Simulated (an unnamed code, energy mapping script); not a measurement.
# EuGe3Rh: exchange couplings from total energies, part 2 of 2

Aim: the exchange couplings of EuGe3Rh from the energies of a few collinear orders, and the ordering temperature that they give.

PBEsol with U = 6 eV on Eu f, ortho-atomic projectors; plane waves, U on orthogonalised atomic orbitals unless named otherwise, collinear spin, no spin–orbit coupling.

So far. Step 4 (Order 3: parallel, cell B of 10 atoms): The run ends ferromagnetic. For each magnetic atom its energy differs from the parallel run of the first cell by -1.67 meV, an error that one common reference would have brought in. Step 5 (Order 4: compensated +−, cell B of 10 atoms): The run ends antiferromagnetic, 2.67 meV a magnetic atom below the parallel order of its cell (energies taken at zero occupation width, not the printed F).

## (6) Parallel start in cell C (10 atoms)

The parallel order again, as the reference for this cell.

This run holds the same structure in another cell (a 4.410 → 5.922 Å, b 4.410 → 5.922 Å, c 10.070 → 6.236 Å, γ 90.0 → 116.5°).

File input.yaml:

```yaml
crystal:
  lattice:
    - [2.20491697, -2.20491697, -5.03500191]
    - [2.20491697, -2.20491697, 5.03500191]
    - [-4.40983394, -4.40983394, 0.0]
  atoms:
    - { symbol: Eu, position: [0.49804317, 0.50195683, 0.5], spin: 7.0 }
    - { symbol: Eu, position: [0.99804317, 0.00195683, 0.0], spin: 7.0 }
    - { symbol: Ge, position: [0.50573133, 0.99426867, 0.25] }
    - { symbol: Ge, position: [0.00573133, 0.49426867, 0.75] }
    - { symbol: Ge, position: [0.00573133, 0.49426867, 0.25] }
    - { symbol: Ge, position: [0.50573133, 0.99426867, 0.75] }
    - { symbol: Ge, position: [0.91346086, 0.08653914, 0.5] }
    - { symbol: Ge, position: [0.41346086, 0.58653914, 0.0] }
    - { symbol: Rh, position: [0.1512333, 0.8487667, 0.5] }
    - { symbol: Rh, position: [0.6512333, 0.3487667, 0.0] }
magnetization:
  spin_polarized: true
kpoints:
  mp_grid: { grid: [8, 8, 7] }
hamiltonian:
  xc: pbesol
  hubbard:
    sites:
      - { species: Eu, l: f, u_eff: 6.0 }
      - { site: 0, l: f, u_eff: 6.0, starting_ns: [{ spin: up, occupation_matrix: eu1_major }, { spin: down, occupation_matrix: eu1_minor }] }
      - { site: 1, l: f, u_eff: 6.0, starting_ns: [{ spin: up, occupation_matrix: eu1_major }, { spin: down, occupation_matrix: eu1_minor }] }
    projectors: ortho-atomic
    occupation_matrices:
      eu1_major:
        matrix:
          - [0.987, 0.0, 0.0, 0.0, 0.0, 0.0, 0.0]
          - [0.0, 0.991, 0.0, 0.0, 0.0, -0.003, 0.0]
          - [0.0, 0.0, 0.991, 0.0, 0.0, 0.0, 0.003]
          - [0.0, 0.0, 0.0, 0.991, 0.0, 0.0, 0.0]
          - [0.0, 0.0, 0.0, 0.0, 0.986, 0.0, 0.0]
          - [0.0, -0.003, 0.0, 0.0, 0.0, 0.989, 0.0]
          - [0.0, 0.0, 0.003, 0.0, 0.0, 0.0, 0.989]
      eu1_minor:
        matrix:
          - [0.002, 0.0, 0.0, 0.0, 0.0, 0.0, 0.0]
          - [0.0, 0.001, 0.0, 0.0, 0.0, 0.0, 0.0]
          - [0.0, 0.0, 0.001, 0.0, 0.0, 0.0, 0.0]
          - [0.0, 0.0, 0.0, 0.002, 0.0, 0.0, 0.0]
          - [0.0, 0.0, 0.0, 0.0, 0.002, 0.0, 0.0]
          - [0.0, 0.0, 0.0, 0.0, 0.0, 0.001, 0.0]
          - [0.0, 0.0, 0.0, 0.0, 0.0, 0.0, 0.001]
scf:
  occupations: { method: fermi_dirac, width: 0.1 }
output:
  eigenvalues: true
```

Started as:

```
> dft run input.yaml --threads 8 --pin off --max-ram 61440MiB --backend cuda --events-out ev --progress --plain --runs-dir out --max-vram 78GiB
```

Numbers of over 12 decimals in the logs are rounded to 6 here.

The program printed:

```text
[...]
Crystal: 10 atoms, lattice volume = 195.828 Å³
Basis set: ecut = 420 eV, 3827 PW (Γ)
Bands: 100, of which v1, the nominal top of the filled ones, is band 76 counted from 1 (75 counted from 0)
Symmetry: 8 space group operations
[...]
k-points: 84 of 448 (time reversal used)
[...]
Starting moments: Σ|m| = 14 μB on 2 of 10 sites
[...]
SCF 1 converged in 16 iterations: F = -55533.420517 eV  dr2 = 4.52e-8
[...]
SCF converged after 16 iterations
[...]
--- Specified on-site occupations, and those of the state reported ---
  electrons in the specified blocks: 13.8680 specified, 13.8694 found
[...]
--- Band table (eV; the first three rows and the last of 168) ---
[...]
Occupation matrices written to <dir>
```

Run time: 6.8 s. Hardware: 1 × NVIDIA GB200 with 8 threads of Arm Neoverse V2, shared host; peak memory 1.7 GiB.

The run ends ferromagnetic. For each magnetic atom its energy differs from the parallel run of the first cell by 0.59 meV, an error that one common reference would have brought in.

## (7) Run 6 (compensated +−; cell C, 10 atoms)

This order reverses 4 of the 4 neighbours at 4.41 Å, 4 of the 8 neighbours at 5.92 Å and 0 of the 4 neighbours at 6.24 Å, counted for an average magnetic atom.

Edit input.yaml of step 6 so:

```diff
@@ -7,3 +7,3 @@
     - { symbol: Eu, position: [0.49804317, 0.50195683, 0.5], spin: 7.0 }
-    - { symbol: Eu, position: [0.99804317, 0.00195683, 0.0], spin: 7.0 }
+    - { symbol: Eu, position: [0.99804317, 0.00195683, 0.0], spin: -7.0 }
     - { symbol: Ge, position: [0.50573133, 0.99426867, 0.25] }
@@ -26,3 +26,3 @@
       - { site: 0, l: f, u_eff: 6.0, starting_ns: [{ spin: up, occupation_matrix: eu1_major }, { spin: down, occupation_matrix: eu1_minor }] }
-      - { site: 1, l: f, u_eff: 6.0, starting_ns: [{ spin: up, occupation_matrix: eu1_major }, { spin: down, occupation_matrix: eu1_minor }] }
+      - { site: 1, l: f, u_eff: 6.0, starting_ns: [{ spin: up, occupation_matrix: eu1_minor }, { spin: down, occupation_matrix: eu1_major }] }
     projectors: ortho-atomic
```

The program printed:

```text
[...]
Crystal: 10 atoms, lattice volume = 195.828 Å³
Basis set: ecut = 420 eV, 3827 PW (Γ)
Bands: 100, of which v1, the nominal top of the filled ones, is band 76 counted from 1 (75 counted from 0)
Symmetry: 4 space group operations
[...]
k-points: 84 of 448 (time reversal used)
[...]
Starting moments: Σ|m| = 14 μB on 2 of 10 sites
[...]
SCF 1 converged in 15 iterations: F = -55533.424759 eV  dr2 = 2.56e-8
[...]
SCF converged after 15 iterations
[...]
--- Specified on-site occupations, and those of the state reported ---
  electrons in the specified blocks: 13.8680 specified, 13.8685 found
[...]
--- Band table (eV; the first three rows and the last of 168) ---
[...]
Occupation matrices written to <dir>
```

The job ended after 7 s (1 × NVIDIA GB200 with 8 threads; peak memory 1.7 GiB; 38 s of CPU time).

The run ends antiferromagnetic, 2.10 meV a magnetic atom below the parallel order of its cell (energies taken at zero occupation width, not the printed F).

## (8) Run 7 (parallel; cell D, 15 atoms)

A new cell needs its own zero of energy.

File input.yaml:

```yaml
crystal:
  lattice:
    - [0.0, -4.40983394, 0.0]
    - [-4.40983394, 0.0, 0.0]
    - [2.20491697, 2.20491697, -15.10500573]
  atoms:
    - { symbol: Eu, position: [0.66601439, 0.66601439, 0.33202878], spin: 7.0 }
    - { symbol: Eu, position: [0.332681057, 0.332681057, 0.665362113], spin: 7.0 }
    - { symbol: Eu, position: [0.999347723, 0.999347723, 0.998695447], spin: 7.0 }
    - { symbol: Ge, position: [0.585243777, 0.085243777, 0.170487553] }
    - { symbol: Ge, position: [0.251910443, 0.751910443, 0.503820887] }
    - { symbol: Ge, position: [0.91857711, 0.41857711, 0.83715422] }
    - { symbol: Ge, position: [0.085243777, 0.585243777, 0.170487553] }
    - { symbol: Ge, position: [0.751910443, 0.251910443, 0.503820887] }
    - { symbol: Ge, position: [0.41857711, 0.91857711, 0.83715422] }
    - { symbol: Ge, position: [0.47115362, 0.47115362, 0.94230724] }
    - { symbol: Ge, position: [0.137820287, 0.137820287, 0.275640573] }
    - { symbol: Ge, position: [0.804486953, 0.804486953, 0.608973907] }
    - { symbol: Rh, position: [0.5504111, 0.5504111, 0.1008222] }
    - { symbol: Rh, position: [0.217077767, 0.217077767, 0.434155533] }
    - { symbol: Rh, position: [0.883744433, 0.883744433, 0.767488867] }
magnetization:
  spin_polarized: true
kpoints:
  mp_grid: { grid: [10, 10, 10] }
hamiltonian:
  xc: pbesol
  hubbard:
    sites:
      - { species: Eu, l: f, u_eff: 6.0 }
      - { site: 0, l: f, u_eff: 6.0, starting_ns: [{ spin: up, occupation_matrix: eu1_major }, { spin: down, occupation_matrix: eu1_minor }] }
      - { site: 1, l: f, u_eff: 6.0, starting_ns: [{ spin: up, occupation_matrix: eu1_major }, { spin: down, occupation_matrix: eu1_minor }] }
      - { site: 2, l: f, u_eff: 6.0, starting_ns: [{ spin: up, occupation_matrix: eu1_major }, { spin: down, occupation_matrix: eu1_minor }] }
    projectors: ortho-atomic
    occupation_matrices:
      eu1_major:
        matrix:
          - [0.987, 0.0, 0.0, 0.0, 0.0, 0.0, 0.0]
          - [0.0, 0.991, 0.0, 0.0, 0.0, -0.003, 0.0]
          - [0.0, 0.0, 0.991, 0.0, 0.0, 0.0, 0.003]
          - [0.0, 0.0, 0.0, 0.991, 0.0, 0.0, 0.0]
          - [0.0, 0.0, 0.0, 0.0, 0.986, 0.0, 0.0]
          - [0.0, -0.003, 0.0, 0.0, 0.0, 0.989, 0.0]
          - [0.0, 0.0, 0.003, 0.0, 0.0, 0.0, 0.989]
      eu1_minor:
        matrix:
          - [0.002, 0.0, 0.0, 0.0, 0.0, 0.0, 0.0]
          - [0.0, 0.001, 0.0, 0.0, 0.0, 0.0, 0.0]
          - [0.0, 0.0, 0.001, 0.0, 0.0, 0.0, 0.0]
          - [0.0, 0.0, 0.0, 0.002, 0.0, 0.0, 0.0]
          - [0.0, 0.0, 0.0, 0.0, 0.002, 0.0, 0.0]
          - [0.0, 0.0, 0.0, 0.0, 0.0, 0.001, 0.0]
          - [0.0, 0.0, 0.0, 0.0, 0.0, 0.0, 0.001]
scf:
  occupations: { method: fermi_dirac, width: 0.1 }
output:
  eigenvalues: true
```

The program printed:

```text
[...]
Crystal: 15 atoms, lattice volume = 293.742 Å³
Basis set: ecut = 420 eV, 5803 PW (Γ)
Bands: 150, of which v1, the nominal top of the filled ones, is band 114 counted from 1 (113 counted from 0)
Symmetry: 24 space group operations
[...]
k-points: 102 of 1000 (time reversal used)
[...]
Starting moments: Σ|m| = 21 μB on 3 of 15 sites
[...]
SCF iter   9: F=—  HF=-83300.133696 eV  |F-HF|=—  |Δ(HF+E_count)|=   3.86e-1  Δρ=8.26e-4 (↑8.26e-4 ↓5.43e-4)  dr2=6.97e-4  dr2_m=1.18e-3  M=20.933 μB ∫|m|=21.412 μB  β_m=0.69  ethr=4.20e-7  ⟨swp⟩=3.1  Hψ=71613  notcnv=0  defer=3267
[...]
SCF 1 converged in 15 iterations: F = -83300.134174 eV  dr2 = 2.53e-8
[...]
SCF converged after 15 iterations
[...]
Occupation matrices written to <dir>
```

Run time: 10 s. Hardware: 1 × NVIDIA GB200 with 8 threads; peak memory 2.7 GiB.

The run ends ferromagnetic. For each magnetic atom its energy differs from the parallel run of the first cell by -1.28 meV, an error that one common reference would have brought in.

## (9) Run 8 (uncompensated ++−; cell D, 15 atoms)

This order reverses 0 of the 4 neighbours at 4.41 Å, 5.33 of the 8 neighbours at 5.92 Å and 0 of the 4 neighbours at 6.24 Å, counted for an average magnetic atom.

Edit input.yaml of step 8 so:

```diff
@@ -8,3 +8,3 @@
     - { symbol: Eu, position: [0.332681057, 0.332681057, 0.665362113], spin: 7.0 }
-    - { symbol: Eu, position: [0.999347723, 0.999347723, 0.998695447], spin: 7.0 }
+    - { symbol: Eu, position: [0.999347723, 0.999347723, 0.998695447], spin: -7.0 }
     - { symbol: Ge, position: [0.585243777, 0.085243777, 0.170487553] }
@@ -32,3 +32,3 @@
       - { site: 1, l: f, u_eff: 6.0, starting_ns: [{ spin: up, occupation_matrix: eu1_major }, { spin: down, occupation_matrix: eu1_minor }] }
-      - { site: 2, l: f, u_eff: 6.0, starting_ns: [{ spin: up, occupation_matrix: eu1_major }, { spin: down, occupation_matrix: eu1_minor }] }
+      - { site: 2, l: f, u_eff: 6.0, starting_ns: [{ spin: up, occupation_matrix: eu1_minor }, { spin: down, occupation_matrix: eu1_major }] }
     projectors: ortho-atomic
```

The program printed:

```text
[...]
Crystal: 15 atoms, lattice volume = 293.742 Å³
Basis set: ecut = 420 eV, 5803 PW (Γ)
Bands: 150, of which v1, the nominal top of the filled ones, is band 114 counted from 1 (113 counted from 0)
Symmetry: 8 space group operations
[...]
k-points: 102 of 1000 (time reversal used)
[...]
Starting moments: Σ|m| = 21 μB on 3 of 15 sites
[...]
SCF iter   9: F=—  HF=-83300.139251 eV  |F-HF|=—  |Δ(HF+E_count)|=   3.83e-1  Δρ=5.25e-4 (↑4.72e-4 ↓5.25e-4)  dr2=1.73e-4  dr2_m=6.18e-4  M=6.980 μB ∫|m|=21.425 μB  β_m=0.70  ethr=3.62e-7  ⟨swp⟩=3.0  Hψ=69851  notcnv=0  defer=4306
[...]
SCF 1 converged in 15 iterations: F = -83300.140076 eV  dr2 = 4.11e-8
[...]
SCF converged after 15 iterations
[...]
Occupation matrices written to <dir>
```

The job ended after 10 s (1 × NVIDIA GB200 with 8 threads; peak memory 2.8 GiB).

The run ends ferrimagnetic, 1.98 meV a magnetic atom below the parallel order of its cell (energies taken at zero occupation width, not the printed F).

## (10) Parallel start in cell E (15 atoms)

The parallel order again, as the reference for this cell.

This run holds the same structure in another cell (b 4.410 → 5.922 Å, c 15.424 → 12.319 Å, α 98.2 → 85.4°, β 98.2 → 79.7°, γ 90.0 → 68.1°).

File input.yaml:

```yaml
crystal:
  lattice:
    - [4.40983394, 0.0, 0.0]
    - [2.20491697, -2.20491697, -5.03500191]
    - [2.20491697, 11.02458485, -5.03500191]
  atoms:
    - { symbol: Eu, position: [0.00195683, 0.996738617, 0.999347723], spin: 7.0 }
    - { symbol: Eu, position: [0.00195683, 0.663405283, 0.332681057], spin: 7.0 }
    - { symbol: Eu, position: [0.00195683, 0.33007195, 0.66601439], spin: 7.0 }
    - { symbol: Ge, position: [0.74426867, 0.59288555, 0.91857711] }
    - { symbol: Ge, position: [0.74426867, 0.259552217, 0.251910443] }
    - { symbol: Ge, position: [0.74426867, 0.926218883, 0.585243777] }
    - { symbol: Ge, position: [0.24426867, 0.426218883, 0.085243777] }
    - { symbol: Ge, position: [0.24426867, 0.09288555, 0.41857711] }
    - { symbol: Ge, position: [0.24426867, 0.759552217, 0.751910443] }
    - { symbol: Ge, position: [0.58653914, 0.022434767, 0.804486953] }
    - { symbol: Ge, position: [0.58653914, 0.689101433, 0.137820287] }
    - { symbol: Ge, position: [0.58653914, 0.3557681, 0.47115362] }
    - { symbol: Rh, position: [0.3487667, 0.418722167, 0.883744433] }
    - { symbol: Rh, position: [0.3487667, 0.085388833, 0.217077767] }
    - { symbol: Rh, position: [0.3487667, 0.7520555, 0.5504111] }
magnetization:
  spin_polarized: true
kpoints:
  mp_grid: { grid: [11, 11, 11] }
hamiltonian:
  xc: pbesol
  hubbard:
    sites:
      - { species: Eu, l: f, u_eff: 6.0 }
      - { site: 0, l: f, u_eff: 6.0, starting_ns: [{ spin: up, occupation_matrix: eu1_major }, { spin: down, occupation_matrix: eu1_minor }] }
      - { site: 1, l: f, u_eff: 6.0, starting_ns: [{ spin: up, occupation_matrix: eu1_major }, { spin: down, occupation_matrix: eu1_minor }] }
      - { site: 2, l: f, u_eff: 6.0, starting_ns: [{ spin: up, occupation_matrix: eu1_major }, { spin: down, occupation_matrix: eu1_minor }] }
    projectors: ortho-atomic
    occupation_matrices:
      eu1_major:
        matrix:
          - [0.987, 0.0, 0.0, 0.0, 0.0, 0.0, 0.0]
          - [0.0, 0.991, 0.0, 0.0, 0.0, -0.003, 0.0]
          - [0.0, 0.0, 0.991, 0.0, 0.0, 0.0, 0.003]
          - [0.0, 0.0, 0.0, 0.991, 0.0, 0.0, 0.0]
          - [0.0, 0.0, 0.0, 0.0, 0.986, 0.0, 0.0]
          - [0.0, -0.003, 0.0, 0.0, 0.0, 0.989, 0.0]
          - [0.0, 0.0, 0.003, 0.0, 0.0, 0.0, 0.989]
      eu1_minor:
        matrix:
          - [0.002, 0.0, 0.0, 0.0, 0.0, 0.0, 0.0]
          - [0.0, 0.001, 0.0, 0.0, 0.0, 0.0, 0.0]
          - [0.0, 0.0, 0.001, 0.0, 0.0, 0.0, 0.0]
          - [0.0, 0.0, 0.0, 0.002, 0.0, 0.0, 0.0]
          - [0.0, 0.0, 0.0, 0.0, 0.002, 0.0, 0.0]
          - [0.0, 0.0, 0.0, 0.0, 0.0, 0.001, 0.0]
          - [0.0, 0.0, 0.0, 0.0, 0.0, 0.0, 0.001]
scf:
  occupations: { method: fermi_dirac, width: 0.1 }
output:
  eigenvalues: true
```

The program printed:

```text
[...]
Crystal: 15 atoms, lattice volume = 293.742 Å³
Basis set: ecut = 420 eV, 5745 PW (Γ)
Bands: 150, of which v1, the nominal top of the filled ones, is band 114 counted from 1 (113 counted from 0)
Symmetry: 6 space group operations
[...]
k-points: 366 of 1331 (time reversal used)
[...]
Starting moments: Σ|m| = 21 μB on 3 of 15 sites
[...]
SCF iter  11: F=—  HF=-83300.133687 eV  |F-HF|=—  |Δ(HF+E_count)|=   9.12e-2  Δρ=1.62e-3 (↑1.62e-3 ↓2.59e-4)  dr2=5.25e-3  dr2_m=2.26e-3  M=20.928 μB ∫|m|=21.405 μB  β_m=0.49  ethr=8.03e-8  ⟨swp⟩=3.5  Hψ=266800  notcnv=0  defer=11839
[...]
SCF 1 converged in 16 iterations: F = -83300.131902 eV  dr2 = 7.05e-8
[...]
SCF converged after 16 iterations
[...]
Occupation matrices written to <dir>
```

It took 40 s on 1 × NVIDIA GB200 with 8 threads; peak memory 7.1 GiB.

The run ends ferromagnetic. For each magnetic atom its energy differs from the parallel run of the first cell by 0.00 meV, an error that one common reference would have brought in.

## (11) Uncompensated ++− start in cell E (15 atoms)

This order reverses 1.33 of the 4 neighbours at 4.41 Å, 2.67 of the 8 neighbours at 5.92 Å and 2.67 of the 4 neighbours at 6.24 Å, counted for an average magnetic atom.

Edit input.yaml of step 10 so:

```diff
@@ -8,3 +8,3 @@
     - { symbol: Eu, position: [0.00195683, 0.663405283, 0.332681057], spin: 7.0 }
-    - { symbol: Eu, position: [0.00195683, 0.33007195, 0.66601439], spin: 7.0 }
+    - { symbol: Eu, position: [0.00195683, 0.33007195, 0.66601439], spin: -7.0 }
     - { symbol: Ge, position: [0.74426867, 0.59288555, 0.91857711] }
@@ -32,3 +32,3 @@
       - { site: 1, l: f, u_eff: 6.0, starting_ns: [{ spin: up, occupation_matrix: eu1_major }, { spin: down, occupation_matrix: eu1_minor }] }
-      - { site: 2, l: f, u_eff: 6.0, starting_ns: [{ spin: up, occupation_matrix: eu1_major }, { spin: down, occupation_matrix: eu1_minor }] }
+      - { site: 2, l: f, u_eff: 6.0, starting_ns: [{ spin: up, occupation_matrix: eu1_minor }, { spin: down, occupation_matrix: eu1_major }] }
     projectors: ortho-atomic
```

The program printed:

```text
[...]
Crystal: 15 atoms, lattice volume = 293.742 Å³
Basis set: ecut = 420 eV, 5745 PW (Γ)
Bands: 150, of which v1, the nominal top of the filled ones, is band 114 counted from 1 (113 counted from 0)
Symmetry: 2 space group operations
[...]
k-points: 366 of 1331 (time reversal used)
[...]
Starting moments: Σ|m| = 21 μB on 3 of 15 sites
[...]
SCF iter   9: F=—  HF=-83300.137695 eV  |F-HF|=—  |Δ(HF+E_count)|=   3.81e-1  Δρ=5.15e-4 (↑4.32e-4 ↓5.15e-4)  dr2=6.97e-4  dr2_m=3.90e-4  M=6.982 μB ∫|m|=21.431 μB  β_m=0.63  ethr=3.77e-7  ⟨swp⟩=3.1  Hψ=251321  notcnv=0  defer=15493
[...]
SCF 1 converged in 15 iterations: F = -83300.138407 eV  dr2 = 4.51e-8
[...]
SCF converged after 15 iterations
[...]
Occupation matrices written to <dir>
```

The job ended after 36 s (1 × NVIDIA GB200 with 8 threads; peak memory 7.2 GiB; 3.7 min of CPU time).

The run ends ferrimagnetic, 2.24 meV a magnetic atom below the parallel order of its cell (energies taken at zero occupation width, not the printed F).

## (12) Mapping onto a Heisenberg model

Each energy difference is a sum of couplings weighted by the pairs that the order reverses. A few near shells are fitted to the differences by least squares. Energies are those extrapolated to zero occupation width, not the free energies F.

The orders that converged (zero: parallel moments in the same cell):

| order | atoms | energy (meV a magnetic atom) | moments (μB) | moments kept as typed | opposed neighbours at 4.41, 5.92, 6.24 Å |
| --- | --- | --- | --- | --- | --- |
| parallel in cell A | 10 | 0.00 | 6.89 | yes | 0, 0, 0 |
| compensated +− in cell A | 10 | -2.41 | 6.90 | yes | 2, 4, 4 |
| parallel in cell B | 10 | 0.00 | 6.89 | yes | 0, 0, 0 |
| compensated +− in cell B | 10 | -2.67 | 6.90 | yes | 0, 8, 0 |
| parallel in cell C | 10 | 0.00 | 6.89 | yes | 0, 0, 0 |
| compensated +− in cell C | 10 | -2.10 | 6.90 | yes | 4, 4, 0 |
| parallel in cell D | 15 | 0.00 | 6.89 | yes | 0, 0, 0 |
| uncompensated ++− in cell D | 15 | -1.98 | 6.90 | yes | 0, 5.33, 0 |
| parallel in cell E | 15 | 0.00 | 6.89 | yes | 0, 0, 0 |
| uncompensated ++− in cell E | 15 | -2.24 | 6.90 | yes | 1.33, 2.67, 2.67 |

Couplings from the energies, with E = −Σ J e·e over ordered pairs:

| pair | distance (Å) | neighbours | J (meV) |
| --- | --- | --- | --- |
| Eu–Eu | 4.41 | 4 | -0.0901 |
| Eu–Eu | 5.92 | 8 | 0.0646 |
| Eu–Eu | 6.24 | 4 | -0.0829 |
| Eu–Eu | 8.60 | 16 | -0.119 |

These orders cannot tell some unfitted shells from fitted ones: the value at 5.92 Å holds J(5.92) − J(8.82) and the value at 8.60 Å holds J(8.60) + 0.5 J(8.82); other unfitted shells add to the values wholly or in part. No temperature is drawn.

The script's first fit left out a shell that the energies need; these couplings were computed anew from the same energies.

Limits of this fit: the pairs at 8.82 Å are left out of the fit, though near enough to matter; the parallel runs differ by 2.3 meV between cells, so mesh or basis is not converged.

## (13) Summary of results

- lowest order tried: compensated +− in cell B
- largest fitted value (a combination of shells), Eu–Eu at 8.60 Å: -0.119 meV

In words: Of the orders tried, EuGe3Rh prefers the order “compensated +− in cell B” under PBEsol+U (6 eV), with 0 of 4 neighbours at 4.41 Å, 8 of 8 neighbours at 5.92 Å and 0 of 4 neighbours at 6.24 Å opposed. The next opposed order lies only 0.26 meV higher, so the two are not resolved. The largest fitted value is -0.12 meV, at 8.60 Å. It is a combination of shells that these orders cannot split, so neither its size nor its sign can be laid on that pair alone. The orders also reverse pairs at 8.82 and 9.86 Å, which are not fitted, so the fitted values hold their part too. The 5 differences hold only 4 independent equations for a pair model, so the fit of 4 couplings has none to spare and its small miss tests the pair form alone. In the fitted orders moments change by up to 0.1 % against the parallel run of the same cell, so their size stays put. The pairs at 8.82 Å are nearer than the strongest fitted shell or at most 15 % farther, and these orders do not fix their coupling, so no ordering temperature is given. Every order is gapless on its mesh at this level. In a metal exchange reaches farther, and a short model of fixed moments is less apt. With a near shell that the orders cannot separate, no temperature is given. The fit is in doubt: the parallel runs differ by 2.3 meV between cells, so mesh or basis is not converged. The couplings are then rough, the small ones most of all.

[Logs and program files are shortened in this print: banners, set-up blocks, solver, clock and traceback lines can be left out without a mark of their own.]

[Logs are printed without paths, hosts, clocks, repeated set-up lines and the standing remarks that a program may print on its own settings, such as how far it seeks lower states.]

[Hosts, paths, dates, database ids (printed as entryN), source tags and the programs' standing remarks are cut or masked in the printed files.]

[Where a cell is said to come from a database of computed structures, the database is the Materials Project.]
